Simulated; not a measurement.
## SrC2: doping and the phonons

Wanted: phonon shifts of SrC2 against carrier density.

Main program and level: unnamed code; DFT PBEsol, scalar-relativistic, plane waves, PAW.

### Step 1. The structure

Symmetry: I4/mmm, No. 139, tetragonal system. Conventional cell: a = 4.114 Å, b = 4.114 Å, c = 6.766 Å, α = 90.00°, β = 90.00°, γ = 90.00°. Nearest to Sr lie 10 C at 2.79 to 2.97 Å. Nearest to C lie 1 C at 1.19 Å and 5 Sr at 2.79 to 2.97 Å. Farther neighbours are not listed.

Coordinates:

```cif
data_structure
_symmetry_space_group_name_H-M 'P 1'
_symmetry_Int_Tables_number 1
_cell_length_a 4.4619
_cell_length_b 4.4619
_cell_length_c 4.4619
_cell_angle_alpha 125.090
_cell_angle_beta 125.090
_cell_angle_gamma 81.389
_cell_volume 57.27
loop_
_atom_site_label
_atom_site_type_symbol
_atom_site_fract_x
_atom_site_fract_y
_atom_site_fract_z
_atom_site_occupancy
Sr1 Sr 0.00000 0.00000 0.00000 1
C2 C 0.41200 0.41200 0.00000 1
C3 C 0.58800 0.58800 0.00000 1
```

### Step 2. Run at the given cell

The cell keeps its given size, so that the results do not carry the functional's error in volume. The ions relax in it.

File input.yaml:

```yaml
crystal:
  lattice:
    - [-2.05715, 2.05715, 3.383]
    - [2.05715, -2.05715, 3.383]
    - [2.05715, 2.05715, -3.383]
  atoms:
    - { symbol: Sr, position: [0.0, 0.0, 0.0] }
    - { symbol: C, position: [0.412, 0.412, 0.0] }
    - { symbol: C, position: [0.588, 0.588, 0.0] }
kpoints:
  mp_grid: { grid: [10, 10, 10] }
hamiltonian:
  xc: pbesol
scf:
  occupations: { method: gaussian, width: 0.02 }
output:
  forces: true
  stress: true
  eigenvalues: true
  populations: true
relax:
  adjacent_minimum: "off"
  f_tol: 0.001
  max_steps: 60
```

On the command line:

```bash
$ dft run input.yaml --threads 4 --pin off --max-ram 8192MiB --backend cpu --events-out ev --progress --plain --runs-dir out
```

Numbers of over 12 decimals in the logs are rounded to 6 here.

The program printed:

```text
Warning: output.stress: scf.convergence.dr2_threshold = 1e-9 eV (the default of a walk held to its f_tol) is looser than the 3e-10 eV advised for a printed stress (1e-10 eV for each atom of the cell: 3). What an SCF threshold leaves in a stress goes as its square root, and in the free energy as the threshold itself, and one threshold admits the most on a small cell: [figures from the program's tests cut] Every solve  [...]
Engine: dft, x86_64-unknown-linux-gnu
Pseudopotentials: kind: paw
Pseudopotential: Sr, paw, valence charge 10, recommended cutoff 420 eV (normal), Sr.paw
Pseudopotential: C, paw, valence charge 4, recommended cutoff 420 eV (normal), C.paw
Functional definition: PBEsol
  exchange = pbesol_x
  correlation = pbesol_c
Crystal: 3 atoms, lattice volume = 57.266 Å³
Basis set: ecut = 420 eV, 1143 PW (Γ), exchange–correlation on 60×60×60 points (8 copies of the dense FFT grid, shifted against one another)
Bands: 13, of which v1, the nominal top of the filled ones, is band 9 counted from 1 (8 counted from 0)
Symmetry: 16 space group operations
Space group: I4/mmm (ITA 139), of the structure as read, at distance tolerance 3.9e-5 Å
k-points: 102 of 1000
Non-local potential: Sr, projectors of the file, l = 0: 3, l = 1: 2, l = 2: 2
Non-local potential: C, projectors of the file, l = 0: 2, l = 1: 2, l = 2: 1
PAW form: soft (Blöchl's): semilocal exchange-correlation on the pseudo side does not see the compensation charge
PAW frozen core: Sr, regenerated for the run's functional, and the local potential with it (the file was generated under x = pbe(κ = 0.804, μ = 0.219515), c = pbe(β = 0.066725))
PAW frozen core: C, regenerated for the run's functional, and the local potential with it (the file was generated under x = pbe(κ = 0.804, μ = 0.219515), c = pbe(β = 0.066725))
PAW one-centre angular grid: Sr, 110 points (default); XC on 64 Gauss nodes
PAW one-centre angular grid: C, 110 points (default); XC on 64 Gauss nodes
Initial density: superposition of atomic densities (neutral atoms: chi_scale 0, normalization atom), corrected by the library's trained network
Initial wavefunctions: pseudopotential atomic-orbital guess
Functional: x = pbesol(κ = 0.804, μ = 0.123457), c = pbesol(β = 0.046)
SCF iter   1: F=—  HF=-3985.088610 eV  |F-HF|=—  |Δ(HF+E_count)|=         —  Δρ=5.53e-3  dr2=2.19e-2  ethr=1.77e-3  ⟨swp⟩=7.9  Hψ=9938  notcnv=0
preconditioner: auto → none  [insulator: Δε(μ)=1.689 eV  Ē_g=13.896 eV  σ=0.020 eV  W_gap=1.00  n_scr=14 (ndim 8)  ℏωp=19.6 eV  f_vac=0.000  D(μ)=0.00/eV (n_scr^D=0)  ε∞_Penn≈3.0]
SCF iter   2: F=—  HF=-3985.083500 eV  |F-HF|=—  |Δ(HF+E_count)|=   5.11e-3  Δρ=1.41e-3  dr2=8.01e-4  ethr=1.22e-4  ⟨swp⟩=2.2  Hψ=2959  notcnv=0
SCF iter   3: F=—  HF=-3985.083806 eV  |F-HF|=—  |Δ(HF+E_count)|=   3.06e-4  Δρ=6.13e-4  dr2=1.32e-4  ethr=4.45e-6  ⟨swp⟩=2.6  Hψ=2198  notcnv=0
SCF iter   4: F=—  HF=-3985.083975 eV  |F-HF|=—  |Δ(HF+E_count)|=   1.69e-4  Δρ=2.51e-4  dr2=1.94e-5  ethr=7.32e-7  ⟨swp⟩=2.3  Hψ=1731  notcnv=0
SCF iter   5: F=—  HF=-3985.084004 eV  |F-HF|=—  |Δ(HF+E_count)|=   2.84e-5  Δρ=5.74e-5  dr2=9.79e-7  ethr=1.08e-7  ⟨swp⟩=2.3  Hψ=1825  notcnv=0
SCF iter   6: F=-3985.084006 eV  HF=-3985.084006 eV  |F-HF|=3.38e-8  |Δ(HF+E_count)|=   1.94e-6  Δρ=1.16e-5  dr2=8.62e-8  ethr=5.56e-10  ⟨swp⟩=7.6  Hψ=7539  notcnv=0
SCF 1 converged in 6 iterations: F = -3985.084006 eV  dr2 = 8.62e-8
  greatest PAW one-centre occupation: 0.987 electrons in one spin orbital (limit 2), on the Sr atom at site 0 (counted from 0), in its partial waves of l = 0
relax step   1: F+E_penalty+E_count = -3985.08400573 eV  Δ(F+E_penalty+E_count) = +0.000e0 eV  max|allowed force component| = 6.619e0 eV/Å  Δτ_max = 0.0000 Å  (6 SCF iters, dr2 threshold 1.00e-7 eV, accepted)
Initial density: handed on by an earlier stage of this run
Initial wavefunctions: those handed on with the density
iter 1 solved again at ethr=6.92e-4 eV; its pass at ethr=3.10e-3 eV (dr2=1.25e-1 eV) is discarded
SCF iter   1: F=—  HF=-3985.337663 eV  |F-HF|=—  |Δ(HF+E_count)|=         —  Δρ=1.42e-2  dr2=1.22e-1  ethr=6.92e-4  ⟨swp⟩=1.0  Hψ=6321  notcnv=0
preconditioner: auto → none  [insulator: Δε(μ)=1.366 eV  Ē_g=13.646 eV  σ=0.020 eV  W_gap=1.00  n_scr=14 (ndim 8)  ℏωp=19.6 eV  f_vac=0.000  D(μ)=0.00/eV (n_scr^D=0)  ε∞_Penn≈3.1]
SCF iter   2: F=—  HF=-3985.298646 eV  |F-HF|=—  |Δ(HF+E_count)|=   3.90e-2  Δρ=3.65e-3  dr2=2.69e-3  ethr=6.77e-4  ⟨swp⟩=2.1  Hψ=2235  notcnv=0
SCF iter   3: F=—  HF=-3985.298464 eV  |F-HF|=—  |Δ(HF+E_count)|=   1.82e-4  Δρ=1.25e-3  dr2=2.69e-4  ethr=1.49e-5  ⟨swp⟩=2.1  Hψ=1860  notcnv=0
SCF iter   4: F=—  HF=-3985.298542 eV  |F-HF|=—  |Δ(HF+E_count)|=   7.76e-5  Δρ=1.18e-4  dr2=2.33e-6  ethr=1.50e-6  ⟨swp⟩=2.1  Hψ=1629  notcnv=0
iter 5 did not close the SCF: its close was put off for the readings that it lacked (scf_convergence_deferred on its scf_iter line)
SCF iter   5: F=-3985.298545 eV  HF=-3985.298544 eV  |F-HF|=9.59e-8  |Δ(HF+E_count)|=   2.71e-6  Δρ=1.57e-5  dr2=4.55e-8  ethr=1.29e-8  ⟨swp⟩=2.7  Hψ=2416  notcnv=0
SCF iter   6: F=-3985.298545 eV  HF=-3985.298545 eV  |F-HF|=1.30e-9  |Δ(HF+E_count)|=   1.02e-7  Δρ=1.92e-6  dr2=1.11e-9  ethr=2.53e-10  ⟨swp⟩=2.4  Hψ=5000  notcnv=0
the search or the solves at the SCF's close seem to have found levels that the self-consistency loop had missed (the run counts 1). By its estimate they hold under 1e-12 electrons; where the run keeps them, the occupations were computed again with them
SCF 2 converged in 6 iterations: F = -3985.298545 eV  dr2 = 1.11e-9
relax step   2: F+E_penalty+E_count = -3985.29854451 eV  Δ(F+E_penalty+E_count) = -2.145e-1 eV  max|allowed force component| = 6.468e-1 eV/Å  Δτ_max = 0.0310 Å  (6 SCF iters, dr2 threshold 1.00e-4 eV, accepted)
SCF iter   1: F=—  HF=-3985.301633 eV  |F-HF|=—  |Δ(HF+E_count)|=         —  Δρ=1.55e-3  dr2=1.46e-3  ethr=9.28e-5  ⟨swp⟩=2.8  Hψ=3752  notcnv=0
preconditioner: auto → none  [insulator: Δε(μ)=1.529 eV  Ē_g=13.695 eV  σ=0.020 eV  W_gap=1.00  n_scr=14 (ndim 8)  ℏωp=19.6 eV  f_vac=0.000  D(μ)=0.00/eV (n_scr^D=0)  ε∞_Penn≈3.1]
SCF iter   2: F=—  HF=-3985.301163 eV  |F-HF|=—  |Δ(HF+E_count)|=   4.70e-4  Δρ=4.01e-4  dr2=3.20e-5  ethr=8.10e-6  ⟨swp⟩=2.1  Hψ=2615  notcnv=0
SCF iter   3: F=—  HF=-3985.301160 eV  |F-HF|=—  |Δ(HF+E_count)|=   3.45e-6  Δρ=1.40e-4  dr2=3.35e-6  ethr=1.78e-7  ⟨swp⟩=2.1  Hψ=1743  notcnv=0
iter 4 did not close the SCF: its close was put off for the readings that it lacked (scf_convergence_deferred on its scf_iter line)
SCF iter   4: F=-3985.301161 eV  HF=-3985.301161 eV  |F-HF|=1.97e-8  |Δ(HF+E_count)|=   8.57e-7  Δρ=1.32e-5  dr2=3.60e-8  ethr=1.86e-8  ⟨swp⟩=2.4  Hψ=1915  notcnv=0
iter 5 did not close the SCF: its close was put off for the readings that it lacked (scf_convergence_deferred on its scf_iter line)
SCF iter   5: F=-3985.301161 eV  HF=-3985.301161 eV  |F-HF|=1.48e-9  |Δ(HF+E_count)|=   2.94e-8  Δρ=2.23e-6  dr2=2.39e-9  ethr=2.00e-10  ⟨swp⟩=2.0  Hψ=2242  notcnv=0
SCF iter   6: F=-3985.301161 eV  HF=-3985.301161 eV  |F-HF|=3.55e-11  |Δ(HF+E_count)|=  9.10e-10  Δρ=3.95e-7  dr2=4.15e-11  ethr=1.33e-11  ⟨swp⟩=1.0  Hψ=3947  notcnv=0
SCF 3 converged in 6 iterations: F = -3985.301161 eV  dr2 = 4.15e-11
relax step   3: F+E_penalty+E_count = -3985.30116056 eV  Δ(F+E_penalty+E_count) = -2.616e-3 eV  max|allowed force component| = 7.714e-2 eV/Å  Δτ_max = 0.0036 Å  (6 SCF iters, dr2 threshold 2.61e-5 eV, accepted)
[...]
relax step   4: F+E_penalty+E_count = -3985.30119413 eV  Δ(F+E_penalty+E_count) = -3.358e-5 eV  max|allowed force component| = 2.838e-2 eV/Å  Δτ_max = 0.0007 Å  (6 SCF iters, dr2 threshold 3.72e-7 eV, accepted)
[...]
relax step   5: F+E_penalty+E_count = -3985.30119942 eV  Δ(F+E_penalty+E_count) = -5.288e-6 eV  max|allowed force component| = 3.130e-5 eV/Å  Δτ_max = 0.0002 Å  (6 SCF iters, dr2 threshold 5.03e-8 eV, accepted)
iter 1 solved again at ethr=1.00e-12 eV; its pass at ethr=3.10e-3 eV (dr2=1.57e-12 eV) is discarded
SCF iter   1: F=—  HF=-3985.301199 eV  |F-HF|=—  |Δ(HF+E_count)|=         —  Δρ=1.00e-7  dr2=2.02e-12  ethr=1.00e-12  ⟨swp⟩=2.4  Hψ=5922  notcnv=0
preconditioner: auto → none  [insulator: Δε(μ)=1.548 eV  Ē_g=13.700 eV  σ=0.020 eV  W_gap=1.00  n_scr=14 (ndim 8)  ℏωp=19.6 eV  f_vac=0.000  D(μ)=0.00/eV (n_scr^D=0)  ε∞_Penn≈3.1]
iter 2 did not close the SCF: its close was put off for the readings that it lacked (scf_convergence_deferred on its scf_iter line)
SCF iter   2: F=-3985.301199 eV  HF=-3985.301199 eV  |F-HF|=3.18e-12  |Δ(HF+E_count)|=   9.17e-7  Δρ=5.26e-8  dr2=7.73e-13  ethr=1.00e-12  ⟨swp⟩=2.0  Hψ=2238  notcnv=0
iter 3 did not close the SCF: its close was put off for the readings that it lacked (scf_convergence_deferred on its scf_iter line)
SCF iter   3: F=-3985.301199 eV  HF=-3985.301199 eV  |F-HF|=0.00e0  |Δ(HF+E_count)|=  3.64e-12  Δρ=3.29e-8  dr2=2.12e-13  ethr=1.00e-12  ⟨swp⟩=1.0  Hψ=1326  notcnv=0
iter 4 did not close the SCF: its close was put off for the readings that it lacked (scf_convergence_deferred on its scf_iter line)
SCF iter   4: F=-3985.301199 eV  HF=-3985.301199 eV  |F-HF|=1.82e-12  |Δ(HF+E_count)|=  1.36e-12  Δρ=6.44e-9  dr2=1.05e-14  ethr=1.00e-12  ⟨swp⟩=1.0  Hψ=1326  notcnv=0
iter 5 did not close the SCF: its close was put off for the readings that it lacked (scf_convergence_deferred on its scf_iter line)
SCF iter   5: F=-3985.301199 eV  HF=-3985.301199 eV  |F-HF|=1.36e-12  |Δ(HF+E_count)|=  1.82e-12  Δρ=2.49e-9  dr2=1.12e-15  ethr=1.00e-12  ⟨swp⟩=1.0  Hψ=1326  notcnv=0
SCF iter   6: F=-3985.301199 eV  HF=-3985.301199 eV  |F-HF|=9.09e-13  |Δ(HF+E_count)|=  4.55e-13  Δρ=1.51e-9  dr2=3.27e-16  ethr=1.00e-12  ⟨swp⟩=1.2  Hψ=3088  notcnv=0
SCF 6 converged in 6 iterations: F = -3985.301199 eV  dr2 = 3.27e-16
relax step   6: F+E_penalty+E_count = -3985.30119942 eV  Δ(F+E_penalty+E_count) = -4.547e-13 eV  max|allowed force component| = 3.078e-5 eV/Å  Δτ_max = 0.0000 Å  (6 SCF iters, accepted)
SCF converged after 6 iterations
Free energy (F): -3985.301199 eV
Harris-Foulkes:  -3985.301199 eV  (|F-HF|=9.09e-13)
Internal energy: -3985.301199 eV  (E = F + TS)
E sigma→0 (E₀):  -3985.301199 eV
Fermi energy:    5.392389 eV
--- Per-component energies (eV) ---
  E_band       = -112.496797
  E_kinetic    = 416.466490
  E_local      = -904.505764  (includes V_loc(G=0)·N_el)
  E_nonlocal   = 259.762660
  E_hartree    = 223.484971
  E_xc         = -264.810494
  E_vxc        = -277.034362  (∫ρ·V_xc dr)
  E_paw        = -2834.342637  (= ΣΔE_a)
  E_vpaw       = -54.155775  (= ΣTr[D̂ρ^β])
  E_aug_tail   = 0.000012  (compensation charges beyond the density's cutoff)
  E_ewald      = -881.532985
  E_core_change = 0.176548  (= ΣΔE_core)
  E_smearing   = -0.000000  (= −TS)
  E_closure    = -0.000000  (closes the sum)
  Σ components = -3985.301199   (vs F -3985.301199, Δ=0.00e0)
--- Forces (eV/Å), atoms counted from 1 ---
  atom   1  Sr     0.00000000    -0.00000000    -0.00000000
  atom   2  C      0.00000000    -0.00000000     0.00003078
  atom   3  C     -0.00000000    -0.00000000    -0.00003078
  max |Σ_I F_I| component: 5.55e-17 eV/Å
--- Stress (GPa, compression-positive) ---
       -1.787345      -0.000000       0.000000
       -0.000000      -1.787345      -0.000000
        0.000000      -0.000000      -1.065399
  P = ⅓ Tr σ = -1.5467 GPa (-15.467 kbar)
--- Band table (eV; the first three rows and the last of 102) ---
  k-point 0: bands = [... 5 lower, 2.2917, 2.4390, 3.7731, 3.7731, 8.0507, 8.0507, 9.1918, 9.8623]
  k-point 1: bands = [... 5 lower, 2.2151, 2.3927, 3.6000, 3.7129, 7.7868, 8.4211, 9.5432, 10.2090]
  k-point 2: bands = [... 5 lower, 2.0576, 2.2500, 3.4793, 3.5931, 7.2202, 9.4092, 10.4826, 10.7682]
  k-point 101: bands = [... 5 lower, 0.9697, 3.3936, 3.3936, 4.5826, 7.9084, 10.4911, 11.5142, 11.5142]
--- Relaxed structure (6 steps of the walk, 6 accepted, 0 SCFs on fresh bases) ---
  F+E_penalty+E_count = -3985.30119942 eV   max|allowed force component| = 3.078e-5 eV/Å
  atoms:
    - { symbol: Sr, position: [-1.2819416760100987e-19, -1.2819416760097877e-19, 0] }
    - { symbol: C, position: [0.406802, 0.406802, 0] }
    - { symbol: C, position: [0.593198, 0.593198, 0] }
--- Löwdin populations: 3 sites ---
  site symbol       q [e]
     0     Sr      8.3970
     1      C      4.6951
     2      C      4.6951
  spilling = 0.011824 (of n_electrons = 18.000000)
```

Run time: 6.7 s. Hardware: 4 threads of Intel Xeon Platinum 8259CL at 2.50GHz (Skylake/Cascade Lake), shared host; peak memory 0.47 GiB.

Step by step:

```
step  energy less that of the first step (eV)  largest force component (eV/Å)
   1                                   0.0000                          6.6194
   2                                  -0.2145                          0.6468
   3                                  -0.2172                          0.0771
   4                                  -0.2172                          0.0284
   5                                  -0.2172                          0.0000
   6                                  -0.2172                          0.0000
```

Forces are held to the 16 operations that the run works with; a distortion that breaks them can't arise in this run.

The atoms that moved most (Å):

```
atom     dx     dy      dz  length
  C3  0.000  0.000   0.035   0.035
  C2  0.000  0.000  -0.035   0.035
```

Final coordinates:

```cif
data_structure
_symmetry_space_group_name_H-M 'P 1'
_symmetry_Int_Tables_number 1
_cell_length_a 4.4619
_cell_length_b 4.4619
_cell_length_c 4.4619
_cell_angle_alpha 125.090
_cell_angle_beta 125.090
_cell_angle_gamma 81.389
_cell_volume 57.27
loop_
_atom_site_label
_atom_site_type_symbol
_atom_site_fract_x
_atom_site_fract_y
_atom_site_fract_z
_atom_site_occupancy
Sr1 Sr 0.00000 0.00000 0.00000 1
C2 C 0.40680 0.40680 0.00000 1
C3 C 0.59320 0.59320 0.00000 1
```

Numbers from this step:

* free energy: -3985.3012 eV
* pressure: -1.547 GPa
* energy per atom: -1328.4337 eV
* volume per atom: 19.09 Å³/atom
* VBM k: 0.4, 0.4, -0.4
* CBM k: 0, 0, -0.5
* gap on the ground-state mesh: 1.548 eV
* direct gap on the ground-state mesh: 2.364 eV

The relaxation ends 72 meV an atom lower, with a largest force component of 3.1e-5 eV/Å.

### Step 3. Ground state, charge -0.3 e/cell

A self-consistent run at this geometry gives its density, potential and energy.

File input.yaml:

```yaml
crystal:
  lattice:
    - [-2.05715, 2.05715, 3.383]
    - [2.05715, -2.05715, 3.383]
    - [2.05715, 2.05715, -3.383]
  atoms:
    - { symbol: Sr, position: [0.0, 0.0, 0.0] }
    - { symbol: C, position: [0.4068024985, 0.4068024985, 0.0] }
    - { symbol: C, position: [0.5931975015, 0.5931975015, 0.0] }
total_charge: -0.3
kpoints:
  mp_grid: { grid: [12, 12, 12] }
hamiltonian:
  xc: pbesol
scf:
  occupations: { method: fermi_dirac, width: 0.05 }
  n_extra_bands: 9
output:
  forces: true
  stress: true
  eigenvalues: true
  populations: true
```

The program printed:

```text
[...]
Crystal: 3 atoms, lattice volume = 57.266 Å³
Basis set: ecut = 420 eV, 1143 PW (Γ), exchange–correlation on 60×60×60 points (8 copies of the dense FFT grid, shifted against one another)
Bands: 19, of which v1, the nominal top of the filled ones, is band 9 counted from 1 (8 counted from 0)
Symmetry: 16 space group operations
[...]
k-points: 163 of 1728
[...]
SCF iter   1: F=—  HF=-3983.381050 eV  |F-HF|=—  |Δ(HF+E_count)|=         —  Δρ=1.87e-2  dr2=2.91e-1  ethr=1.77e-3  ⟨swp⟩=6.8  Hψ=20884  notcnv=0  defer=81
[...]
SCF iter   8: F=-3983.271243 eV  HF=-3983.271243 eV  |F-HF|=2.69e-9  |Δ(HF+E_count)|=   1.23e-7  Δρ=3.10e-6  dr2=7.88e-9  ethr=5.46e-10  ⟨swp⟩=11.3  Hψ=16251  notcnv=0
SCF 1 converged in 8 iterations: F = -3983.271243 eV  dr2 = 7.88e-9
[...]
SCF converged after 8 iterations
Free energy (F): -3983.271243 eV
[...]
Internal energy: -3983.267384 eV  (E = F + TS)
E sigma→0 (E₀):  -3983.269313 eV
Entropy (-TS):   -0.003859 eV (-1.286 meV/atom)
Fermi energy:    7.146582 eV
[...]
--- Forces (eV/Å), atoms counted from 1 ---
  atom   1  Sr     0.00000000    -0.00000000    -0.00000000
  atom   2  C      0.00000000    -0.00000000    -0.83296392
  atom   3  C     -0.00000000     0.00000000     0.83296392
  max |Σ_I F_I| component: 1.39e-17 eV/Å
--- Stress (GPa, compression-positive) ---
       -7.723707       0.000000       0.000000
        0.000000      -7.723707      -0.000000
        0.000000      -0.000000      -4.621444
  P = ⅓ Tr σ = -6.6896 GPa (-66.896 kbar)
--- Band table (eV; the first three rows and the last of 163) ---
  k-point 0: bands = [... 5 lower, 2.2571, 2.3416, 3.6966, 3.6966, 7.9363, 7.9363, 9.0130, 9.7133, ... 6 higher]
  k-point 1: bands = [... 5 lower, 2.2008, 2.3087, 3.5654, 3.6518, 7.7405, 8.1989, 9.2619, 9.9705, ... 6 higher]
  k-point 2: bands = [... 5 lower, 2.0723, 2.1940, 3.4143, 3.5521, 7.2852, 8.9242, 9.9485, 10.4381, ... 6 higher]
  k-point 162: bands = [... 5 lower, 0.9038, 3.3122, 3.3122, 4.5372, 7.7041, 10.3161, 11.4526, 11.4526, ... 6 higher]
--- Löwdin populations: 3 sites ---
  site symbol       q [e]
     0     Sr      8.4070
     1      C      4.7845
     2      C      4.7845
  spilling = 0.017705 (of n_electrons = 18.300000)
```

Elapsed: 2.9 s, on 4 threads; peak memory 0.5 GiB; 10 s of CPU time.

Reading the cycles: dr2 is the Hartree energy of the density residual (eV), the measure of convergence; HF is the Harris–Foulkes estimate of the energy, which meets the free energy F at convergence.

Numbers from this step:

* free energy: -3983.2712 eV
* energy at zero smearing: -3983.2693 eV
* smearing term TS: 0.003859 eV
* energy per atom: -1327.7564 eV

Force by atom:

```
atom  x (eV/Å)  y (eV/Å)  z (eV/Å)   size
 Sr1     0.000     0.000     0.000  0.000
  C2     0.000     0.000    -0.833  0.833
  C3     0.000     0.000     0.833  0.833
```

Forces of up to 0.83 eV/Å remain, so this geometry is not at rest at this level.

(Part 1 of 3 ends here.)

[Launcher and loader lines and one remark on files are left out of these logs.]

[Logs are printed without paths, hosts, clocks, repeated set-up lines and the standing remarks that a program may print on its own settings, such as how far it seeks lower states.]

[Hosts, paths, dates, database ids (printed as entryN), source tags and the programs' standing remarks are cut or masked in the printed files.]
